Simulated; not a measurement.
# V_Si in ThSiO4 (I4_1/amd), charge −2, part 2 of 2

Aim: the structure, spin and electronic states of V_Si in ThSiO4 (I4_1/amd) with charge −2. The model is a cell of 48 host atoms with 1 Si taken out.

Plane-wave PAW DFT, PBEsol; relaxation and single points of a defect supercell at fixed charge in a uniform background.

So far: Set-up; Geometry, PBEsol.

## 3. Single point on the relaxed structure

Level of this step: plane-wave PAW DFT, PBEsol; single point of a charged defect supercell on the structure relaxed with PBEsol.

This run also reports how far each state near the gap is spread, and the spin density at the nuclei.

qm2_M2.point/input.yaml reads:

```yaml
crystal:
  checkpoint: "../qm2_M2.relax.run"
  host: checkpoint
total_charge: -2
basis:
  ecutwfc: 420
  xc_grid: 2
hamiltonian:
  xc: pbesol
kpoints:
  mp_grid: { grid: [1, 1, 1] }
magnetization:
  spin_polarized: true
  initial_magnetization: 2
  spin_locking: { lock_magnetization: hard }
scf:
  occupations: { method: fermi_dirac, width: 0.01 }
  max_iter: 80
output:
  forces: true
  eigenvalues: true
  charged_corrections:
    epsilon: [3.7, 3.7, 3.93]
    static_epsilon: [13.47, 13.47, 11.97]
    defect_position: [0.5, 0.5, 0.5]
  eigenstates: { localisation: true }
  populations: true
  efg: {}
  band_densities: [{ bands: [v1, v1] }, { bands: [c1, c1] }]
  write_density: true
  write_potential: true
  volumetric_format: npy
checkpoint:
  read: "../qm2_M2.relax.run"
  write: "../qm2_M2.point.run"
  compress: false
  write_wavefunctions: false
  write_every: 100000
```

Run with:

```bash
$ dft run input.yaml --threads 4 --pin off --max-ram 7536MiB --backend cpu --events-out ev --progress --plain --runs-dir out
```

Numbers of over 12 decimals in the logs are rounded to 6 here.

What it wrote:

```text
[...]
crystal.checkpoint: the structure is that of <dir>, a `relax` run, at its step 6: its result, under pbesol at a charge of -2 e; 47 atoms read, 0 with a starting moment; crystal.structure_sha256 for this input is
Th: projections on atomic orbitals take those of the free atom [Xe 4f14 5d10] 5f0 6s2 6p6 6d2 7s2, of charge +0.00 (hamiltonian.pseudopotentials.projection_atoms); [...]
Th: output.efg is read without spin–orbit coupling, which moves field gradients at and beside such atoms by some per cent and up to a factor of two; PAW files take it under magnetization.noncollinear and magnetization.spin_orbit
[...]
Crystal: 47 atoms, lattice volume = 640.664 Å³
Basis set: ecut = 420 eV, 12505 PW (Γ), exchange–correlation on 128×128×144 points (8 copies of the dense FFT grid, shifted against one another)
Bands: 207, of which v1, the nominal top of the filled ones, is band 159 counted from 1 (158 counted from 0)
Symmetry: 1 space group operations
[...]
k-points: 1
[...]
Starting moments: Σ|m| = 2 μB on 47 of 47 sites; this step starts from the density that it was given
[...]
SCF iter   2: F=-126798.280136 eV  HF=-126798.280136 eV  |F-HF|=1.83e-9  |Δ(HF+E_count)|=   2.12e-9  Δρ=7.25e-7 (↑4.57e-7 ↓7.25e-7)  dr2=9.00e-9  dr2_m=4.19e-10  M=2.000 μB ∫|m|=2.206 μB  ethr=6.85e-12  ⟨swp⟩=8.0  Hψ=2187  notcnv=0
SCF 1 converged in 2 iterations: F = -126798.280136 eV  dr2 = 9.00e-9
[...]
SCF converged after 2 iterations
Magnetization: 2.0000 μB (160.0000 up, 158.0000 down)
Absolute magnetization: 2.2143 μB (∫|ρ↑−ρ↓|, with the PAW one-centre terms)
[...]
Per-site moments (μB) at R_I (Å): [(9.627909521691735e-5, 0.966468), (-0.00250158, 0.939317), (9.663663773624988e-5, 0.966554), [... 44 left out ...]
Free energy (F): -126798.280136 eV
[...]
Internal energy: -126798.280136 eV  (E = F + TS)
E sigma→0 (E₀):  -126798.280136 eV
Fermi energy:    7.686029 (↑ 9.856051, ↓ 7.686029) eV
[...]
--- Forces (eV/Å), atoms counted from 1 ---
  atom   1  Th     0.00147369    -0.00266143    -0.00009644
  atom   2  Th    -0.00044845    -0.00285793    -0.01089123
  [... 1 atom left out ...]
  atom   4  Th    -0.00154125     0.00194839     0.00982686
  [... 12 atoms left out ...]
  atom  17  O     -0.01010166     0.00320441    -0.00506228
  [... 5 atoms left out ...]
  atom  23  O      0.00002232    -0.00113023     0.00117138
  [... 2 atoms left out ...]
  atom  26  O     -0.00092879    -0.00129394    -0.00094778
  [... 3 atoms left out ...]
  atom  30  O      0.01098778     0.00174476    -0.00136153
  [... 2 atoms left out ...]
  atom  33  O     -0.00132055     0.01816259    -0.00257232
  [... 3 atoms left out ...]
  atom  37  O      0.00009125    -0.00151281    -0.00057087
  [... 2 atoms left out ...]
  atom  40  O      0.00058376     0.00123880     0.00212174
  [... 5 atoms left out ...]
  atom  46  O      0.00113357    -0.01269087     0.00579074
  [... 1 atom left out ...]
  max |Σ_I F_I| component: 4.72e-5 eV/Å
--- PAW observables at the nuclei: V_zz in 10²¹ V/m², potentials from the cell's mean, atoms counted from 1 ---
  [... 2 lines on atoms farther from the defect left out ...]
  atom   2  Th V_zz =   -25.214517   η = 0.3323   by run symmetry: allowed
            electrostatic potential = -20414.973031 V   contact ρ = 31035297.440214 e/Å³   contact ρ_s (e/Å³): all electrons -1.144845, valence -1.178263
  [... 2 lines on atoms farther from the defect left out ...]
  atom   4  Th V_zz =   -25.306208   η = 0.3319   by run symmetry: allowed
[...]
atom  17  O  V_zz =    +8.145902   η = 0.2362   by run symmetry: allowed
[...]
atom  23  O  V_zz =    +4.219180   η = 0.4360   by run symmetry: allowed
[...]
atom  26  O  V_zz =    +4.226316   η = 0.4324   by run symmetry: allowed
[...]
atom  30  O  V_zz =    +8.162144   η = 0.2347   by run symmetry: allowed
[...]
atom  33  O  V_zz =    +8.174466   η = 0.2336   by run symmetry: allowed
[...]
atom  37  O  V_zz =    +4.225627   η = 0.4325   by run symmetry: allowed
[...]
atom  40  O  V_zz =    +4.224018   η = 0.4336   by run symmetry: allowed
[...]
atom  46  O  V_zz =    +8.109379   η = 0.2368   by run symmetry: allowed
[...]
F Makov-Payne    = n/a  (the rows are of the electrons' constant alone; dft place-levels tells what screens the charge)
[...]
--- Band table (eV) ---
[...]
--- Löwdin populations: 47 sites ---
  site symbol       q [e]    m [muB]
     0     Th     10.8610    -0.0004
     1     Th     10.9103    -0.0265
  [... 1 atom left out ...]
     3     Th     10.9106    -0.0266
  [... 12 atoms left out ...]
    16      O      6.3760     0.3402
  [... 5 atoms left out ...]
    22      O      6.6403     0.0371
  [... 2 atoms left out ...]
    25      O      6.6400     0.0369
  [... 3 atoms left out ...]
    29      O      6.3759     0.3409
  [... 2 atoms left out ...]
    32      O      6.3757     0.3415
  [... 3 atoms left out ...]
    36      O      6.6402     0.0369
  [... 2 atoms left out ...]
    39      O      6.6401     0.0370
  [... 5 atoms left out ...]
    45      O      6.3761     0.3388
  [... 1 atom left out ...]
  spilling = 0.007031 (of n_electrons = 318.000000)
--- Band densities, each state counted as filled ---
  window                                       electrons  max residual (eV)  cut levels
  bands: [v1, v1]                    1.000000 + 1.000000             5.6e-5           2
  bands: [c1, c1]                    1.000000 + 1.000000             5.6e-5           2
```

Elapsed: 12 s, on 4 threads of Arm Neoverse V2, shared host; peak memory 1.1 GiB; 41 s of CPU time.

States next to the filling edge at the first k-point, on the run's own zero (eigenstates.tsv). The participation number counts the atoms that a state is spread over, of 47; bands count from 0.

```csv
spin,band,energy (eV),occupation,participation,largest share on,share
down,152,7.085,1.00,14.5,O17,0.15
down,153,7.113,1.00,8.0,O33,0.22
down,154,7.114,1.00,7.9,O30,0.22
down,155,7.260,1.00,14.6,O30,0.12
down,156,7.463,1.00,8.7,O46,0.17
down,157,7.483,1.00,13.8,O17,0.13
down,158,7.894,0.00,6.5,O33,0.26
down,159,7.895,0.00,6.5,O17,0.26
down,160,12.359,0.00,13.1,Th1,0.17
down,161,12.518,0.00,5.6,Th3,0.29
down,162,12.590,0.00,5.0,Th1,0.31
up,154,6.967,1.00,16.7,O46,0.13
up,155,7.143,1.00,30.2,O17,0.05
up,156,7.261,1.00,10.0,O46,0.16
up,157,7.283,1.00,16.0,O30,0.12
up,158,7.353,1.00,11.8,O17,0.15
up,159,7.353,1.00,11.8,O46,0.15
up,160,12.352,0.00,13.5,Th1,0.17
up,161,12.513,0.00,5.6,Th3,0.28
up,162,12.585,0.00,5.1,Th1,0.31
up,163,12.630,0.00,7.4,Th3,0.26
up,164,12.630,0.00,7.4,Th1,0.26
```

Under PBEsol at the zone centre alone, the highest filled state is spin down, spread over 14 of 47 atoms, and the lowest empty one, 0.41 eV above it, is spin down, spread over 7 of 47 atoms.

Löwdin populations of the atoms near the centre, and their excess over far atoms of the same element, which can also hold differences between inequivalent host sites (the log counts sites from 0):

| atom | distance from the centre (Å) | electrons | excess |
| --- | --- | --- | --- |
| O33 | 1.87 | 6.376 | -0.281 |
| O30 | 1.88 | 6.376 | -0.281 |
| O17 | 1.88 | 6.376 | -0.281 |
| O46 | 1.89 | 6.376 | -0.281 |
| Th2 | 3.05 | 10.910 | 0.049 |
| Th4 | 3.06 | 10.911 | 0.050 |
| O37 | 3.49 | 6.640 | -0.017 |
| O26 | 3.49 | 6.640 | -0.017 |

The largest moments in the atoms' spheres: O33 0.32, O30 0.32, O17 0.32, O46 0.32, O44 0.05, O19 0.05 μB.

Isotropic hyperfine couplings from the contact spin densities (Fermi contact term with core polarisation, no dipolar part), the largest:

| atom | isotope | distance from the centre (Å) | contact spin density (e/Å³) | A (MHz) |
| --- | --- | --- | --- | --- |
| Th5 | 229Th | 3.85 | 3.17 | 33.8 |
| Th8 | 229Th | 3.86 | 3.16 | 33.7 |
| Th6 | 229Th | 3.86 | 3.15 | 33.6 |
| Th7 | 229Th | 3.86 | 3.13 | 33.5 |
| Th4 | 229Th | 3.06 | -1.15 | -12.2 |
| Th2 | 229Th | 3.05 | -1.14 | -12.2 |
| O30 | 17O | 1.88 | 0.171 | -7.7 |
| O33 | 17O | 1.87 | 0.171 | -7.7 |
| O17 | 17O | 1.88 | 0.171 | -7.7 |
| Si9 | 29Si | 6.30 | -0.116 | 7.7 |

Spin density in the ac plane at fractional y = 0.500, through the centre, with atoms of Th and O within 0.45 Å of it.

Ten even steps from '_' (0.00 e/Å³) to '@' (0.64 e/Å³), each cell a mean:
```
______________________________________________________
______________________________________________________
______________________________________________________
______________________________________________________
______________________________________________________
______________________________________________________
______________________________________________________
______________________________________________________
______________________________________________________
______________________________________________________
____________....--..__________________________________
____________--##%%%%..________________________________
____________..==++==::________________________________
________________..____________________________________
__________________________________::..________________
__________________________________==@@--______________
____________________________________==++..____________
____________________________________..##**..__________
______________________________________..::..__________
______________________________________________________
______________________________________________________
______________________________________________________
______________________________________________________
______________________________________________________
```
Columns run along a (9.5 Å), rows up along c (10.1 Å). Atoms in or near the plane, at fractional coordinates: Th at (0.50, 0.00), O at (0.87, 0.46), O at (0.70, 0.30), O at (0.30, 0.50), O at (0.13, 0.87).

Electrostatic potential energy in the ac plane at fractional y = 0.500, through the centre, with atoms of Th and O within 0.45 Å of it. With pseudopotentials it is smooth inside the atoms' cores, unlike the true potential.

Values in eV, 13 rows by 16 columns, each cell a mean:
```
  8   4   4   8  12  11   0 -29 -40 -37  -3   7  -5   6   6   7
 10 -21 -19   5  11  13  12   6  -7 -11   1  10  11  12  13  12
 14   6 -10   6  12  14  14  14  12  10  10  12  13  14  14  14
 14  13  13  13  14  14  15  15  15  14  13  12  12  12  13  14
 13  12  12  13  13  14  15  16  16  15  14  12   8   7  10  13
  8   7   9   5 -12   4  15  16  16  16  15  13   9   0   4   9
  5  -5  -8   0 -27 -31   7  16  16  16  15  14  12 -17 -23   5
  9  -3 -18 -10   3   0  11  16  16  15  11  12  13   9  -7   4
 13   9   2  -1   4  11  14  15  16  14 -21 -24   7  13  13  13
 14  13  11   0   7  11  12  14  15  15   3 -25 -10  11  12  13
 14  14  14   7   5   9   7   8  12  13  12   7   1   3   8  12
 12  13  13  13  11   4 -15 -23  -8   7  11   7  -5 -17  -6   7
  9  10  10  12  12   6 -25 -40 -39 -19   7   9   4  -7 -10   2
```
Columns run along a (9.5 Å; values clipped at the 3rd and 97th percentile), rows up along c (10.1 Å). Atoms in or near the plane, at fractional coordinates: Th at (0.50, 0.00), O at (0.87, 0.46), O at (0.70, 0.30), O at (0.30, 0.50), O at (0.13, 0.87).

Valence density in the ac plane at fractional y = 0.500, through the centre, with atoms of Th and O within 0.45 Å of it. It is the smooth field of the valence electrons, not physical close to the nuclei.

Values in e/Å³, 13 rows by 16 columns, each cell a mean:
```
0.4 0.7 0.4 0.2 0.2 0.3 0.4 1.2 1.2 1.5 0.5 0.6 1.4 0.7 0.2 0.2
0.5 2.8 2.8 0.5 0.2 0.2 0.2 0.2 0.6 0.7 0.3 0.2 0.4 0.4 0.1 0.1
0.1 0.8 2.0 0.8 0.1 0.1 0.1 0.0 0.1 0.2 0.3 0.2 0.1 0.1 0.0 0.0
0.0 0.1 0.2 0.2 0.1 0.0 0.0 0.0 0.0 0.1 0.2 0.3 0.1 0.0 0.0 0.0
0.1 0.1 0.1 0.2 0.1 0.0 0.0 0.0 0.0 0.0 0.0 0.1 0.2 0.1 0.1 0.1
0.3 0.2 0.2 0.9 2.5 0.9 0.1 0.0 0.0 0.0 0.0 0.1 0.4 0.9 0.5 0.2
0.3 0.6 0.6 0.8 4.1 4.8 0.7 0.1 0.0 0.0 0.0 0.0 0.3 2.4 3.2 0.7
0.2 0.4 0.9 0.7 0.6 1.3 0.5 0.1 0.0 0.2 0.5 0.2 0.1 0.5 1.8 0.9
0.1 0.1 0.4 0.5 0.2 0.1 0.1 0.0 0.0 0.3 3.1 4.1 0.7 0.1 0.1 0.1
0.0 0.1 0.4 1.1 0.6 0.1 0.0 0.0 0.0 0.1 1.1 4.0 1.9 0.3 0.1 0.0
0.1 0.0 0.1 0.7 0.9 0.3 0.1 0.1 0.0 0.0 0.1 0.3 0.6 0.4 0.2 0.1
0.2 0.1 0.0 0.1 0.2 0.3 0.8 1.0 0.6 0.1 0.1 0.1 0.5 0.9 0.6 0.3
0.2 0.2 0.1 0.1 0.1 0.2 1.1 1.1 1.1 0.9 0.3 0.4 0.6 0.7 0.7 0.4
```
Columns run along a (9.5 Å), rows up along c (10.1 Å). Atoms in or near the plane, at fractional coordinates: Th at (0.50, 0.00), O at (0.87, 0.46), O at (0.70, 0.30), O at (0.30, 0.50), O at (0.13, 0.87).

From the caveats of place-levels on the PBEsol run of this state at the zone centre alone, each cut to its opening words:

- charge −2 (2 μB): it parts from the run at its places by a charge that spreads by about 3.4 Å along one vector (1.4 Å or more is wide), by its potential at epsilon [3.7, 3.7, [...]
- charge −2 (2 μB): its only k-point is the zone centre, where a defect's energies can be off by tenths of an eV or more
- charge −2 (2 μB): its alignment with the host at atomic sites is doubtful: the cell is too small to show whether the defect's potential has decayed: take a larger one
- charge −2 (2 μB): flagged: stability check not made

## 4. Results

```json
{
 "charge": "−2",
 "total moment": "2.00 μB, locked in the input",
 "energy gained in the first finished relaxation of this state as set up": "3.07 eV, from the randomly displaced start",
 "largest displacement from the ideal sites": "0.25 Å",
 "atoms nearest to the centre": "O 1.87, O 1.88, O 1.88, O 1.89, Th 3.05, Th 3.06 Å",
 "highest filled state at the first k-point": "spin down, spread over 14 of 47 atoms",
 "lowest empty state at the first k-point": "0.41 eV above it, spin down, spread over 7 of 47 atoms",
 "largest moment in an atom's sphere": "0.32 μB on O33; 3 others come within a tenth of that"
}
```

In words: At charge −2 the cell relaxes by 3.07 eV from its start (a figure that depends in part on that start) in its first finished relaxation; after the last one (PBEsol) atoms stand up to 0.25 Å from the ideal sites; at the first k-point the highest filled state is spread over 14 of 47 atoms and the lowest empty one lies 0.41 eV above it. place-levels (PBEsol) holds charge −2 at 2 μB (lowest) and 0 μB (0.31 eV over the lowest), and puts (−1/−2) at 0.60 eV and (−2/−3) at 1.05 eV above the valence top, with a gap of 4.98 eV. The energy fell by 3.065 eV from the randomly displaced start; against the sites as typed, O46 ends farthest off, by 0.25 Å, once the mean shift is taken out. Against a neutral run at the same places, place-levels reads the difference in charge as wide (3.43 Å where it is widest against the cell, wide from 1.36 Å); the carrier so read can be that of either run. Limits: sampling at the zone centre alone can move energies of charged and open-shell states by tenths of an eV or more in cells of this size; PBEsol makes the gap too small and tends to spread out bound carriers; spin–orbit coupling, which can matter with heavy atoms, is left out.

[Logs are printed without paths, hosts, clocks, repeated set-up lines and the standing remarks that a program may print on its own settings, such as how far it seeks lower states.]

[Hosts, paths, dates, database ids (printed as entryN), source tags and the programs' standing remarks are cut or masked in the printed files.]

[A defect's name tells the site on which it was built; relaxed atoms can leave that site.]

[For some hosts the program warned that the k-mesh of the response run may be too coarse for force constants and the static dielectric constant; such warnings are not shown here.]
